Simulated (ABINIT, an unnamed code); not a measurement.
# Quasiparticle gap of MgF2 (Sellaite) in ABINIT, part 3 of 3

Wanted: ground state, empty states, screening and self-energy for MgF2 (Sellaite).

ABINIT 10.8.3; PBE and many-body steps on it, plane waves. Known limits of the many-body steps: not at the basis limit; coarse k mesh.

So far. Step 4 (Empty states on the mesh, 4×4×4 mesh, 226 bands): On this mesh the gap is 7.151 eV. Step 5 (Screening, 4×4×4 mesh, 218 bands, screening to 217.7 eV): Local fields lower ε∞ by 5 %. On a Γ-centred mesh this coarse the value itself is usually too large, while a short band sum pulls it down.

## (6) Self-energy, 4×4×4 mesh, 218 bands, screening to 217.7 eV

The self-energy is evaluated for the states that the input lists, and the levels follow from it, in one-shot runs by the linearised quasiparticle equation.

This step: G0W0 on PBE, plane waves, norm-conserving pseudopotentials.

File run.abi:

```
acell 3*1.0 Angstrom
rprim 
  4.625000000000 0.000000000000 0.000000000000
  0.000000000000 4.625000000000 0.000000000000
  0.000000000000 0.000000000000 3.052000000000
ntypat 2
znucl 12 9
natom 6
typat 1 1 2 2 2 2
xred 
  0.000000000000 0.000000000000 0.000000000000
  0.500000000000 0.500000000000 0.500000000000
  0.303000000000 0.303000000000 0.000000000000
  0.197000000000 0.803000000000 0.500000000000
  0.697000000000 0.697000000000 0.000000000000
  0.803000000000 0.197000000000 0.500000000000
pp_dirpath "pseudos"
pseudos "Mg.upf, F.upf"
ecut 38
ngkpt 4 4 4
nshiftk 1
shiftk 0 0 0
kptopt 1
chksymbreak 0
istwfk *1
occopt 1
irdwfk 1
optdriver 4
nband 218
gwcalctyp 0
ecutsigx 38
symsigma 1
nkptgw 1
kptgw 
  0.0000000000 0.0000000000 0.0000000000
bdgw 
  22 27
ecuteps 8
irdscr 1
ppmodel 1
indata_prefix "in"
outdata_prefix "out"
tmpdata_prefix "tmp"
```

On the command line:

```sh
OMP_NUM_THREADS=1 mpirun -n 4 abinit run.abi > log
```

Numbers of over 12 decimals in the logs are rounded to 6 here.

Output:

```text
.Version 10.8.3 of ABINIT. v10.8.2 released Aug 2026.

 Symmetries : space group P4_2/m n m (#136); Bravais tP (primitive tetrag.)
[... echo of the input left out ...]
== DATASET  1 ==================================================================
-   mpi_nproc: 4, omp_nthreads: 1 (-1 if OMP is not activated)

--- !DatasetInfo
iteration_state: {dtset: 1, }
dimensions: {natom: 6, nkpt: 18, mband: 218, nsppol: 1, nspinor: 1, nspden: 1, mpw: 4960, }
cutoff_energies: {ecut:  38.0, pawecutdg:  -1.0, }
electrons: {nelect:   4.80000000E+01, charge:   0.00000000E+00, occopt:   1.00000000E+00, tsmear:   1.00000000E-02, }

 SIGMA: Calculation of the GW corrections

 Based on a program developped by R.W. Godby, V. Olevano, G. Onida, and L. Reining.
 Incorporated in ABINIT by V. Olevano, G.-M. Rignanese, and M. Torrent.
.Using double precision arithmetic ; gwpc =  8

[... cell and pseudopotentials left out ...]
--------------------------------------------------------------------------------

 ==== K-mesh for the wavefunctions ====
 Number of points in the irreducible wedge :    18
[... list of points left out ...]
 Together with 16 symmetry operations and time-reversal symmetry
 yields    64 points in the full Brillouin Zone.

 ==== Q-mesh for screening function ====
 Number of points in the irreducible wedge :    18
[... list of points left out ...]
 Together with 16 symmetry operations and time-reversal symmetry
 yields    64 points in the full Brillouin Zone.

 vcoul_init : cutoff-mode = AUXILIARY_FUNCTION
 q-points for optical limit:   1
     1)      0.000010    0.000020    0.000030
 setmesh: FFT mesh size selected  =    50x   50x   36
          total number of points  =        90000

 Number of electrons calculated from density =   48.0000; Expected =   48.0000
 average of density, n =  0.108952
 r_s =    1.2988
 omega_plasma =   31.8401 [eV]

 === KS Band Gaps ===
  >>>> For spin  1
   Minimum direct gap =   7.1515 [eV], located at k-point      :   0.0000  0.0000  0.0000
   Fundamental gap    =   7.1515 [eV], Top of valence bands at :   0.0000  0.0000  0.0000
                                       Bottom of conduction at :   0.0000  0.0000  0.0000
 SIGMA fundamental parameters:
 PLASMON POLE MODEL  1
 number of plane-waves for SigmaX                 4905
 number of plane-waves for SigmaC and W            487
 number of plane-waves for wavefunctions          4905
 number of bands                                   218
 number of independent spin polarizations            1
 number of spinorial components                      1
 number of k-points in IBZ                          18
 number of q-points in IBZ                          18
 number of symmetry operations                      16
 number of k-points in BZ                           64
 number of q-points in BZ                           64
 number of frequencies for dSigma/dE                 9
 frequency step for dSigma/dE [eV]                0.25
 number of omega for Sigma on real axis              0
 max omega for Sigma on real axis  [eV]           0.00
 zcut for avoiding poles [eV]                     0.10

 EPSILON^-1 parameters (SCR file):
 dimension of the eps^-1 matrix on file            487
 dimension of the eps^-1 matrix used               487
 number of plane-waves for wavefunctions          4905
 number of bands                                   218
 number of q-points in IBZ                          18
 number of frequencies                               2
 number of real frequencies                          1
 number of imag frequencies                          1

 matrix elements of self-energy operator (all in [eV])

 Perturbative Calculation

--- !SelfEnergy_ee
iteration_state: {dtset: 1, }
kpoint     : [   0.000,    0.000,    0.000, ]
spin       : 1
KS_gap     :    7.151
QP_gap     :   11.178
Delta_QP_KS:    4.027
data: !SigmaeeData |
     Band     E0 <VxcDFT>   SigX SigC(E0)      Z dSigC/dE  Sig(E)    E-E0       E
       22  -0.260 -23.179 -30.856   4.626   0.833  -0.200 -25.722  -2.542  -2.802
       23  -0.260 -23.179 -30.856   4.626   0.833  -0.200 -25.722  -2.542  -2.802
       24   0.068 -23.230 -31.033   4.730   0.832  -0.202 -25.787  -2.557  -2.489
       25   7.219 -11.043  -6.580  -2.828   0.899  -0.113  -9.574   1.469   8.689
       26  12.373 -10.209  -5.029  -3.175   0.898  -0.113  -8.408   1.801  14.174
       27  12.373 -10.209  -5.029  -3.175   0.898  -0.113  -8.408   1.801  14.174

== END DATASET(S) ==============================================================
================================================================================

 -outvars: echo values of variables after computation  --------
           etotal      0.0000000000E+00
            nband         218
             nkpt          18
          spgroup         136
 [... the other variables as echoed above ...]

 Calculation completed.
```

This step gave:

```yaml
g0w0_gap_on_the_points_computed: 11.18 eV
starting_gap_on_the_mesh: 7.151 eV
k_of_the_valence_top: 0, 0, 0
k_of_the_conduction_bottom: 0, 0, 0
z_at_the_valence_top: 0.832
z_at_the_conduction_bottom: 0.899
least_direct_g0w0_gap_on_the_computed_points: 11.18 eV
```

The gap on the mesh goes from 7.15 eV to 11.18 eV, a correction of +4.03 eV.

Limits: finite bands, cutoff and mesh; coarse k mesh. v1 is the top filled band, c1 the lowest empty one. Levels before and after the correction, in eV, zero at the valence-band top of each column:

```csv
,conduction bottom,valence top
Kohn-Sham,7.15,0.00
G0W0,11.18,0.00
```

```csv
,level,energy (eV)
Kohn-Sham,Γ v3-v2,-0.328
Kohn-Sham,Γ v1,0.000
Kohn-Sham,Γ c1,7.152
Kohn-Sham,Γ c2-c3,12.305
G0W0,Γ v3-v2,-0.313
G0W0,Γ v1,0.000
G0W0,Γ c1,11.178
G0W0,Γ c2-c3,16.663
```

## (8) What came out

| Property | Result |
| --- | --- |
| PBE gap | 7.15 eV, direct |
| G0W0 gap on the mesh | 11.18 eV |
| GW settings | 4×4×4 mesh, 218 bands, screening to 217.7 eV, Godby-Needs plasmon pole |
| known limits | not at the basis limit; coarse k mesh |

G0W0 moves the gap on the mesh from 7.15 eV to 11.18 eV (+4.03 eV), with Z of 0.83 and 0.90 at the edges. Local fields lower the RPA ε∞ on this mesh from 2.06 to 1.95; a Γ-centred mesh this coarse tends to raise both, most where the direct gap is narrow, while a short band sum lowers them. Only 1 of the mesh's irreducible points was corrected, so a valley elsewhere could overtake. The dearest step here is «screening». Bands and cutoff are finite, so the gap is not at the basis limit. The miss can reach some tenths of an eV and take either sign; the mesh is an error of its own. In the G0W0 run levels were corrected at 1 k point alone, so a gap called «on the mesh» is the least over those, and an edge elsewhere would be missed. The 4×4×4 mesh is coarse for this cell, which bears on the long-range parts of exchange and screening.

[Paths, hosts, dates, memory and timing lines, banners, echoed tables and standing remarks are left out of the program output.]

[Logs are printed without paths, hosts, clocks, repeated set-up lines and the standing remarks that a program may print on its own settings, such as how far it seeks lower states.]

[Runs of the session that timed out or met a known fault of the program may be left out.]

[Hosts, paths, dates, database ids (printed as entryN), source tags and the programs' standing remarks are cut or masked in the printed files.]

[G0W0 gaps are taken among the corrected bands and points alone; a level outside them can change the order at an edge.]

[Where the unnamed code stands beside ABINIT at settings called matched, ABINIT's density can come from a denser mesh and the files from another edition; pairs whose starting gaps differed by over 0.03 eV were left out, so agreement reads better than it is.]
